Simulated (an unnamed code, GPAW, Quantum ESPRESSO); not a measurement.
# Angle-resolved view of monolayer H-WTe2, part 7 of 7

Wanted: the bands by layer, the work function or ionisation potential, and valence spectra of monolayer H-WTe2. Spin–orbit coupling is left out of the bands unless a step names it.

unnamed code, Quantum ESPRESSO 7.5 and GPAW 26.7.0; DFT, LDA, plane-wave PAW, default files, scalar-relativistic (the session's first sound run).

So far. Step 4 (Layer-resolved bands, DOS and potential): The largest force component on a free atom is 0.124 eV/Å. The relaxation held a dispersion term that this run leaves out, so the two needn't agree; the term doesn't enter the levels.

## (10) GPAW with atomic orbitals

This step: DFT, LDA, PAW datasets of GPAW, numerical atomic orbitals (LCAO), scalar-relativistic (GPAW 26.7.0).

An atomic-orbital basis pays off in large cells; this run shows what it costs in accuracy.

run.py reads:

```python
import json
import numpy as np
from ase import Atoms
from ase.parallel import paropen
from gpaw import GPAW, PW, FermiDirac, Mixer, MixerDif, setup_paths

atoms = Atoms(['Te', 'W', 'Te'],
              cell=[[3.560991, -0.0, 0.0], [-1.780496, 3.083909, 0.0], [0.0, 0.0, 18.585591]],
              scaled_positions=[[0.333333, 0.666667, 0.594623], [0.666667, 0.333333, 0.500032], [0.333333, 0.666667, 0.405442]],
              pbc=(True, True, True))
params = dict(mode='lcao',
              xc='LDA',
              kpts={'size': (12, 12, 1), 'gamma': True},
              occupations=FermiDirac(0.02),
              nbands=-8,
              maxiter=200,
              txt='gs.txt',
              basis='dzp',
              h=0.2,
              mixer=Mixer(0.05, 8, 80))
atoms.calc = calc = GPAW(**params)
atoms.get_potential_energy()
ef = calc.get_fermi_level()
nk, ns = len(calc.get_ibz_k_points()), calc.get_number_of_spins()
out = dict(free=atoms.get_potential_energy(force_consistent=True), ef=ef, nel=calc.get_number_of_electrons(), cell=atoms.cell[:], frac=atoms.get_scaled_positions(wrap=False),
           eig=[[calc.get_eigenvalues(k, s) for k in range(nk)] for s in range(ns)], forces=atoms.get_forces(apply_constraint=False))
out['v'] = calc.get_electrostatic_potential().mean(axis=(0, 1))
out['site_potential'] = calc.get_atomic_electrostatic_potentials()
dos = calc.dos(shift_fermi_level=False)
e = ef + np.arange(-30, 12, 0.05)
out['e'], out['dos'] = e - ef, dos.raw_dos(e, width=0.12)
kpts = [[0.333333, 0.333333, 0.0], [0.316667, 0.316667, 0.0], [0.3, 0.3, 0.0], [0.283333, 0.283333, 0.0], ..., [0.35, 0.3, 0.0]]  # list cut here
bands = calc.fixed_density(kpts=kpts, symmetry='off', txt='bands.txt')
out['band_e'] = [[bands.get_eigenvalues(k, s) for k in range(len(kpts))] for s in range(ns)]
bands.write('bands.gpw', mode='all')
with paropen('out.json', 'w') as f:
    json.dump(out, f, default=lambda a: a.tolist())
```

Command:

```sh
$ OMP_NUM_THREADS=1 mpirun -n 8 gpaw python run.py > run.log
```

Numbers of over 12 decimals in the logs are rounded to 6 here.

The program printed:

```text
__  _  _
 | _ |_)|_||  |
 |__||  | ||/\| - 26.7.0

units:  Angstrom and eV
cores:  8
OpenMP: True

Versions:

Paths:

Git-hashes:

OMP_NUM_THREADS: 1

Environment variables:
  GPAW_CPUPY:          False
  GPAW_DEBUG:          False
  GPAW_MPI_BACKEND:    cgpaw
  GPAW_MPI_OPTIONS:    None
  GPAW_NO_C_EXTENSION: False
  GPAW_NO_GPU_MPI:     False
  GPAW_TRACE:          False
  GPAW_USE_GPUS:       False

Input parameters:
  mode=LCAO(),
  basis={'default': 'dzp'},
  h=0.2,
  kpts=MonkhorstPack(size=(12, 12, 1), gamma=True),
  maxiter=200,
  mixer=Pulay(name='pulay', nmaxold=8, beta=0.05, weight=80, sigma=0.015, g_ss=None),
  nbands=-8,
  occupations=Occupations(name='fermi-dirac', width=0.02, fixmagmom=False),
  xc=XC(name='LDA')

        Te

           W

        Te

Atoms  # Å, Bohr magnetons
|   | symbol |         x |        y |         z |    initial magnetic moments |
|---|--------|-----------|----------|-----------|-----------------------------|
| 0 |     Te | -0.000002 | 2.055940 | 11.051420 | ( 0.0000,  0.0000,  0.0000) |
| 1 |      W |  1.780497 | 1.027969 |  9.293390 | ( 0.0000,  0.0000,  0.0000) |
| 2 |     Te | -0.000002 | 2.055940 |  7.535379 | ( 0.0000,  0.0000,  0.0000) |

Unit cell  # Å
| periodic |         x |         y |         z |   lengths |     angles |
|----------|-----------|-----------|-----------|-----------|------------|
|      yes |  3.560991 | -0.000000 |  0.000000 |  3.560991 |  90.000000 |
|      yes | -1.780496 |  3.083909 |  0.000000 |  3.560992 |  90.000000 |
|      yes |  0.000000 |  0.000000 | 18.585591 | 18.585591 | 120.000004 |

Number of symmetries: 1
Symmetry operations  # r_c * U_cc + t_c -> r_c
|   | kind |            matrix            |
|---|------|------------------------------|
| 0 |  E   |  1, 0, 0,  0, 1, 0,  0, 0, 1 |

BZ-sampling:
  Number of BZ points: 144
  Number of IBZ points: 74

  Monkhorst-Pack size: [12, 12, 1]
  Monkhorst-Pack shift: [0.041667, 0.041667, 0.0]

K-points  # in reciprocal-cell coordinates
|     |                                coordinates |     weight |
|-----|--------------------------------------------|------------|
|   0 | ( -0.00000000,  -0.00000000,   0.00000000) | 0.00694444 |
|   1 | ( -0.00000000,   0.08333333,   0.00000000) | 0.01388889 |
|   2 | ( -0.00000000,   0.16666667,   0.00000000) | 0.01388889 |
|   3 | ( -0.00000000,   0.25000000,   0.00000000) | 0.01388889 |
|   4 | ( -0.00000000,   0.33333333,   0.00000000) | 0.01388889 |
|   5 | ( -0.00000000,   0.41666667,   0.00000000) | 0.01388889 |
|   6 | ( -0.00000000,   0.50000000,   0.00000000) | 0.00694444 |
|   7 | (  0.08333333,  -0.41666667,   0.00000000) | 0.01388889 |
|   8 | (  0.08333333,  -0.33333333,   0.00000000) | 0.01388889 |
|   9 | (  0.08333333,  -0.25000000,   0.00000000) | 0.01388889 |
| ... |                                            |            |
[...]
basis functions: 55
Spin-components: 1 (collinear spins)
Bands:           21
Projectors:      16
Spin-degeneracy: 2
Datatype:        <class 'complex'>

  Storage: CPU
  Wave functions: 1_367_520 bytes (170_940 per core)

Parallelization:
  kpt:    8
  domain: 1
  band:   1

Density:
  Valence electrons: 26.0
  Components: 1
  Grid points: [16 16 92]
  Charge: 0.0  # |e|

Potential:
  Grid points: [16 16 92]

species:
  Te:
    name:    Tellurium
    Z:       52.0
    valence: 6
    core:    46
    charge:  0.0  # [|e|]
    file:    Te.LDA.gz
    compensation charges:
      type: gauss
      rc: 0.36  # [Å]
      lmax: 2
    cutoffs:
      filter: 2.09  # [Å]
      core: 3.17  # [Å]
    projectors
    | kind |    occ | energy [eV] | rcut [Å] |
    |------|--------|-------------|----------|
    |   5s |  2.000 |     -15.337 |    1.180 |
    |   5p |  4.000 |      -6.113 |    1.196 |
    |    s |        |      11.875 |    1.180 |
    |    p |        |      21.098 |    1.196 |
    |    d |        |       0.000 |    1.238 |

    LCAO basis set for Te:
      Name: dzp
      File: Te.dzp.basis.gz
      Number of radial functions: 5
      Number of spherical harmonics: 13
        l=0, rc=6.2500 Bohr: 5s-sz confined orbital
        l=1, rc=8.0156 Bohr: 5p-sz confined orbital
        l=0, rc=3.5469 Bohr: 5s-dz split-valence wave
        l=1, rc=4.6875 Bohr: 5p-dz split-valence wave
        l=2, rc=8.0156 Bohr: d-type Gaussian polarization
      Number of RI-basis functions 0

  W:
    name:    Tungsten
    Z:       74.0
    valence: 14
    core:    60
    charge:  0.0  # [|e|]
    file:    W.LDA.gz
    compensation charges:
      type: gauss
      rc: 0.40  # [Å]
      lmax: 2
    cutoffs:
      filter: 2.36  # [Å]
      core: 3.02  # [Å]
    projectors
    | kind |    occ | energy [eV] | rcut [Å] |
    |------|--------|-------------|----------|
    |   5s |  2.000 |     -79.053 |    1.344 |
    |   6s |  2.000 |      -5.886 |    1.344 |
    |   5p |  6.000 |     -43.417 |    1.355 |
    |   6p |  0.000 |      -1.469 |    1.355 |
    |   5d |  4.000 |      -4.693 |    1.228 |
    |    d |        |      22.518 |    1.228 |

    LCAO basis set for W:
      Name: dzp
      File: W.dzp.basis.gz
      Number of radial functions: 11
      Number of spherical harmonics: 29
        l=0, rc=3.3438 Bohr: 5s-sz confined orbital
[...]
basis functions: 55
Spin-components: 1 (collinear spins)
Bands:           21
Projectors:      16
Spin-degeneracy: 2
Datatype:        <class 'complex'>

  Storage: CPU
  Wave functions: 1_367_520 bytes (170_940 per core)

Parallelization:
  kpt:    8
  domain: 1
  band:   1

Density:
  Valence electrons: 26.0
  Components: 1
  Grid points: [16 16 92]
  Charge: 0.0  # |e|

Potential:
  Grid points: [16 16 92]

species:
  Te:
    name:    Tellurium
    Z:       52.0
    valence: 6
    core:    46
    charge:  0.0  # [|e|]
    file:    Te.LDA.gz
    compensation charges:
      type: gauss
      rc: 0.36  # [Å]
      lmax: 2
    cutoffs:
      filter: 2.09  # [Å]
      core: 3.17  # [Å]
    projectors
    | kind |    occ | energy [eV] | rcut [Å] |
    |------|--------|-------------|----------|
    |   5s |  2.000 |     -15.337 |    1.180 |
    |   5p |  4.000 |      -6.113 |    1.196 |
    |    s |        |      11.875 |    1.180 |
    |    p |        |      21.098 |    1.196 |
    |    d |        |       0.000 |    1.238 |

    LCAO basis set for Te:
      Name: dzp
      File: Te.dzp.basis.gz
      Number of radial functions: 5
      Number of spherical harmonics: 13
        l=0, rc=6.2500 Bohr: 5s-sz confined orbital
        l=1, rc=8.0156 Bohr: 5p-sz confined orbital
        l=0, rc=3.5469 Bohr: 5s-dz split-valence wave
        l=1, rc=4.6875 Bohr: 5p-dz split-valence wave
        l=2, rc=8.0156 Bohr: d-type Gaussian polarization
      Number of RI-basis functions 0

  W:
    name:    Tungsten
    Z:       74.0
    valence: 14
    core:    60
    charge:  0.0  # [|e|]
    file:    W.LDA.gz
    compensation charges:
      type: gauss
      rc: 0.40  # [Å]
      lmax: 2
    cutoffs:
      filter: 2.36  # [Å]
      core: 3.02  # [Å]
    projectors
    | kind |    occ | energy [eV] | rcut [Å] |
    |------|--------|-------------|----------|
    |   5s |  2.000 |     -79.053 |    1.344 |
    |   6s |  2.000 |      -5.886 |    1.344 |
    |   5p |  6.000 |     -43.417 |    1.355 |
    |   6p |  0.000 |      -1.469 |    1.355 |
    |   5d |  4.000 |      -4.693 |    1.228 |
    |    d |        |      22.518 |    1.228 |

    LCAO basis set for W:
      Name: dzp
      File: W.dzp.basis.gz
      Number of radial functions: 11
      Number of spherical harmonics: 29
        l=0, rc=3.3438 Bohr: 5s-sz confined orbital
        l=0, rc=8.9844 Bohr: 6s-sz confined orbital
        l=1, rc=4.0156 Bohr: 5p-sz confined orbital
        l=1, rc=12.9219 Bohr: 6p-sz confined orbital
        l=2, rc=7.1562 Bohr: 5d-sz confined orbital
        l=0, rc=2.1562 Bohr: 5s-dz split-valence wave
        l=0, rc=5.3906 Bohr: 6s-dz split-valence wave
        l=1, rc=2.5625 Bohr: 5p-dz split-valence wave
        l=1, rc=7.9844 Bohr: 6p-dz split-valence wave
        l=2, rc=4.1719 Bohr: 5d-dz split-valence wave
        l=1, rc=8.9844 Bohr: p-type Gaussian polarization
      Number of RI-basis functions 0

Reference energy: -807791.098500  # eV

eigensolver:
  <gpaw.new.lcao.eigensolver.LCAOEigensolver object at 0x5c5ecc34bbc0>
density mixing:
  Pulay-Mixer
  Linear mixing parameters: 0.05
  Old densities: 8
  Fourier metric: weight=80, sigma=0.015

occupation numbers:
  Fermi-Dirac:
    width: 0.0200  # eV

FastPoissonSolver using
    Stencil: 8*3+1=25 point O(h^6) finite-difference Laplacian
    FFT axes: [np.int64(0), np.int64(1), np.int64(2)]
    FST axes: []

xc functional:
  name: None
interpolation: tri-quintic # 5. degree polynomial

convergence criteria:
- Maximum [total energy] change in last 3 cyles: 0.0005 eV / valence electron
- Maximum integral of absolute [dens]ity change: 0.0001 electrons / valence electron
- Maximum integral of absolute [eigenst]ate change: 4e-08 eV^2 / valence electron
maximum number of iterations: 200

SCF iterations
|iter     |      energy | eigst |  dens |
|---------|-------------|-------|-------|
|iter:   1|  -19.757482 |      c|       |
|iter:   2|  -19.680755 |      c| -1.25 |
|iter:   3|  -19.590947 |      c| -1.30 |
|iter:   4|  -19.522805 |      c| -1.41 |
|iter:   5|  -19.523535 |      c| -1.94 |
|iter:   6|  -19.519541c|      c| -2.29 |
|iter:   7|  -19.520238c|      c| -2.58 |
|iter:   8|  -19.519025c|      c| -2.56 |
|iter:   9|  -19.519017c|      c| -3.49 |
|iter:  10|  -19.519016c|      c| -3.80 |
|iter:  11|  -19.519015c|      c| -4.16c|

Converged in 11 steps
Energy contributions relative to reference atoms: (reference = -807791.098500)

Energy contributions:
  Kinetic:          37.910307
  Coulomb:         -35.805045
  Zero:              0.120089
  External:          0.000000
  Xc:              -21.744367
  Entropy:          -0.000000
  Spinorbit:         0.000000
  ----------------------------
  Free energy:     -19.519015
  Extrapolated:    -19.519015

dipole moment: (-3.008034, 1.736689, 0.000002)  # |e|*Ang

Fermi level: 0.340
Eigenvalues  # (at kpt = [-0.000, -0.000, 0.000])
| band index |      eig [eV] | occ [0-2] |
|------------|---------------|-----------|
|          0 |       -73.736 |     2.000 |
|        ... |               |           |
|          5 |       -12.051 |     2.000 |
|          6 |        -5.749 |     2.000 |
|          7 |        -2.233 |     2.000 |
|          8 |        -2.233 |     2.000 |
|          9 |        -1.911 |     2.000 |
|         10 |        -1.218 |     2.000 |
|         11 |        -1.218 |     2.000 |
|         12 |        -0.453 |     2.000 |
|         13 |         2.973 |     0.000 |
|         14 |         2.973 |     0.000 |
|         15 |         3.271 |     0.000 |
|         16 |         3.272 |     0.000 |
|         17 |         5.176 |     0.000 |
|         18 |         7.476 |     0.000 |
|         19 |         9.164 |     0.000 |
|         20 |         9.430 |     0.000 |

Gap: 0.941 eV
Transition (v -> c):
  (s=0, k=52, n=12, [0.33, 0.33, 0.00]) -> (s=0, k=52, n=13, [0.33, 0.33, 0.00])
No difference between direct/indirect transitions

Forces  # eV/Ang
|        x |        y |        z |
|----------|----------|----------|
|  0.00010 | -0.00006 |  0.47161 |  # Te   0
| -0.00019 |  0.00011 |  0.00041 |  # W    1
|  0.00010 | -0.00006 | -0.47084 |  # Te   2

```

Numbers from this step:

| Quantity | Value |
| --- | --- |
| free energy | -19.52 eV |
| Fermi energy | 0.3402 eV |
| gap on the k-mesh | 0.9405 eV |
| ionisation potential, upper face | 4.942 eV |
| upper vacuum level less the lowest empty level (Kohn–Sham affinity) | 4.002 eV |
| ionisation potential, lower face | 4.942 eV |

A(k,E), total over k along the path and E. Zero: valence-band maximum.

Ten even steps from '0' (0.03 eV⁻¹) to '9' (3.65 eV⁻¹), each cell a mean:
```
000000113336764332112554562000
321000001489899521132123223223
455333335752114766421111113654
123445666310000245554444443111
113444421000000011233333333211
331011100000000000000000001233
110000000000000000000000000011
321100001111111100000000011233
112333334443334432111233333211
000124554456666545666655311000
223322233444444566655433543222
221113335678887544422222233222
111132344543234531123333223111
445643443210001243201112234654
456433332000000013321223333444
332255420000000001355321111233
323323320000000001322322222223
553331123210000122122112222345
122100000223233210002211112321
000000000000100000000133321000
000000000000000000000000000000
000000000000000000000000000000
```
Columns: k along the path (Å⁻¹) from 0 to 2.78; rows upwards: E (eV) from -7.21 to 3.73.

Peaks of A(k,E) at the labelled points: for each region the eleven nearest the zero at most, each over 6 % of that point's highest, and the highest may be left out; weight and spread sum the levels within three half widths or 0.3 eV, so near peaks share levels. Peaks of the spectral function, the first 40 of 68 rows:

| point | weight on | E (eV) | A (1/eV) | weight near the peak | rms spread of levels (eV) |
| --- | --- | --- | --- | --- | --- |
| K | total | -4.93 | 2.478 | 2 | 0.122 |
| K | total | -4.13 | 1.934 | 1 | 0 |
| K | total | -3.23 | 3.19 | 2 | 0.045 |
| K | total | -1.77 | 1.714 | 1 | 0 |
| K | total | -0.01 | 1.725 | 1 | 0 |
| K | total | 0.93 | 1.74 | 1 | 0 |
| K | total | 2.37 | 1.861 | 2 | 0.276 |
| K | total | 2.91 | 1.859 | 2 | 0.276 |
| K | top | -5.05 | 0.679 | 0.547 | 0.122 |
| K | top | -4.13 | 0.549 | 0.282 | 0 |
| K | top | -3.21 | 1.056 | 0.668 | 0.044 |
| K | top | -1.77 | 0.494 | 0.291 | 0 |
| K | top | -0.01 | 0.196 | 0.111 | 0 |
| K | top | 0.93 | 0.073 | 0.029 | 0 |
| K | top | 2.37 | 0.483 | 0.398 | 0.251 |
| K | top | 2.89 | 0.253 | 0.398 | 0.251 |
| K | middle | -4.89 | 0.323 | 0.232 | 0.118 |
| K | middle | -4.13 | 0.337 | 0.176 | 0 |
| K | middle | -3.27 | 0.571 | 0.342 | 0.021 |
| K | middle | -1.77 | 0.321 | 0.179 | 0 |
| K | middle | 0.01 | 1.11 | 0.658 | 0 |
| K | middle | 0.93 | 1.183 | 0.7 | 0 |
| K | middle | 2.37 | 0.575 | 0.852 | 0.256 |
| K | middle | 2.91 | 1.012 | 0.852 | 0.256 |
| Γ | total | -5.59 | 1.615 | 1 | 0 |
| Γ | total | -2.07 | 3.798 | 3 | 0.152 |
| Γ | total | -1.07 | 3.545 | 2 | 0 |
| Γ | total | -0.31 | 1.891 | 1 | 0 |
| Γ | total | 3.17 | 4.281 | 4 | 0.149 |
| Γ | total | 3.39 | 4.283 | 4 | 0.149 |
| Γ | top | -5.59 | 0.405 | 0.252 | 0 |
| Γ | top | -1.77 | 0.656 | 0.527 | 0.157 |
| Γ | top | -1.07 | 0.564 | 0.306 | 0 |
| Γ | top | -0.31 | 0.363 | 0.195 | 0 |
| Γ | top | 3.17 | 1.455 | 1.374 | 0.149 |
| Γ | top | 3.39 | 1.479 | 1.374 | 0.149 |
| Γ | middle | -5.59 | 0.624 | 0.387 | 0 |
| Γ | middle | -2.09 | 1.891 | 1.216 | 0.077 |
| Γ | middle | -1.07 | 1.055 | 0.598 | 0 |
| Γ | middle | -0.31 | 0.45 | 0.226 | 0 |

From the valence-band maximum. The planar mean, electrostatic potential by z:

| z (Å) | planar mean, electrostatic potential (eV) |
| --- | --- |
| 0 | 4.94 |
| 1 | 4.94 |
| 2 | 4.94 |
| 3 | 4.94 |
| 4 | 4.94 |
| 5 | 4.93 |
| 6 | 4.19 |
| 7 | -7.63 |
| 8 | -10.9 |
| 9 | -14.1 |
| 10 | -5.99 |
| 11 | -20.0 |
| 12 | 0.580 |
| 13 | 4.76 |
| 14 | 4.94 |
| 15 | 4.94 |
| 16 | 4.94 |
| 17 | 4.94 |
| 18 | 4.94 |

The DOS has structure finer than the step of the table below, so its rows give means over 1 eV, whole bins alone (the curve runs from -14.5 to 6.74 eV). Peaks (eV: height): -3.7: 3.92, -1.6: 6.59, -0.7: 3.41, 1.6: 4.59, 1.9: 5.66, 2.4: 4.30, 4.0: 4.37.

The DOS by E, zero at the valence-band maximum; means over each step:

```csv
E (eV),DOS (states/eV/cell)
-13,0.410
-12,1.09
-11,2.42
-10,0.0772
-9,0
-8,0
-7,0
-6,0.513
-5,2.14
-4,2.30
-3,2.41
-2,2.87
-1,2.98
0,0.783
1,0.422
2,3.73
3,1.88
4,2.34
5,0.742
6,0.841
```

Levels are drawn here with a half width of 0.2 eV, so heights of A(k,E) don't compare between steps with other widths.

## (11) One cell, several programs

Same cell, functional and SCF mesh; potentials, basis and cutoffs are each program's own. Levels count from each run's own zero. The LCAO run uses a double-zeta polarised basis, which isn't converged: its levels can miss those of plane waves by tenths of an eV or more, filled ones included.

```
                             quantity  unnamed    QE   GPAW  GPAW LCAO
ionisation potential, upper face (eV)    5.08   5.05   5.10       4.94
                      level at K (eV)   -1.71  -1.75  -1.69      -1.76
                      level at K (eV)    0.00   0.00   0.00       0.00
                      level at K (eV)    0.95   0.94   0.95       0.94
                      level at K (eV)    2.30   2.21   2.31       2.36
                      level at Γ (eV)   -1.99  -2.03  -2.00      -2.08
                      level at Γ (eV)   -1.73  -1.78  -1.72      -1.76
                      level at Γ (eV)   -1.00  -1.04  -1.01      -1.07
                      level at Γ (eV)   -0.33  -0.34  -0.32      -0.30
                      level at M (eV)   -1.60  -1.64  -1.58      -1.65
                      level at M (eV)   -0.89  -0.93  -0.89      -0.90
                      level at M (eV)   -0.60  -0.65  -0.61      -0.69
                      level at M (eV)    1.67   1.68   1.67       1.65
```

## (12) What came out

| Item | Value |
| --- | --- |
| ionisation potential | 5.08 eV |
| electron affinity (Kohn–Sham) | 4.13 eV |

In words: The valence top of monolayer H-WTe2 lies 5.08 eV below the vacuum and the lowest empty level 4.13 eV. The gap on the path is direct at K. At 21.2 eV the valence spectrum has its highest listed peaks within 10.8 eV at 0.6 eV (W 5d), 1.5 eV (W 5d), 2.6 eV (W 5d), 3.6 eV (W 5d) and 4.6 eV (W 5d). At 1486.7 eV the valence spectrum has its highest listed peaks within 13 eV at 0.6 eV (W 5d), 1.5 eV (W 5d), 2.6 eV (W 5d), 3.6 eV (mixed, W 5d leading) and 4.6 eV (mixed, Te 5p leading). The shell named is the one with most of the intensity, cross sections included, not always the one with most states there. In the main run, from 1486.7 eV towards hard X-rays the Te 5s share grows by 18 points, as its cross section falls more slowly with photon energy than those of the shells it gains on. The plane-wave programs agree on the ionisation potential, upper face to 0.06 eV. Over the 12 levels in this table, those of QE differ from the unnamed code's by 0.034 eV on average and 0.091 eV at most, matching each to the nearest level within 0.3 eV. Over the 12 levels in this table, those of GPAW differ from the unnamed code's by 0.008 eV on average and 0.021 eV at most, matching each to the nearest level within 0.3 eV. Over the 12 levels in this table, those of GPAW LCAO differ from the unnamed code's by 0.042 eV on average and 0.094 eV at most, matching each to the nearest level within 0.3 eV. The structure comes from a computed Materials Project entry, not from a measurement. This polytype is metastable: WTe2 sheets take the distorted T′ form. The in-plane lattice is the parent's, not this functional's own, and band edges are sensitive to such strain. Spin–orbit coupling is left out, which matters for the heavy atoms here. The affinity uses the Kohn–Sham gap, which is too small, so the true affinity is lower and the true ionisation potential usually higher.

[Logs are printed without paths, hosts, clocks, repeated set-up lines and the standing remarks that a program may print on its own settings, such as how far it seeks lower states.]

[Hosts, paths, dates, database ids (printed as entryN), source tags and the programs' standing remarks are cut or masked in the printed files.]

[Maps of the electrostatic potential energy from the unnamed code leave out the sawtooth potential of an applied field or a dipole correction, so their vacuum need not be flat; work functions include it.]
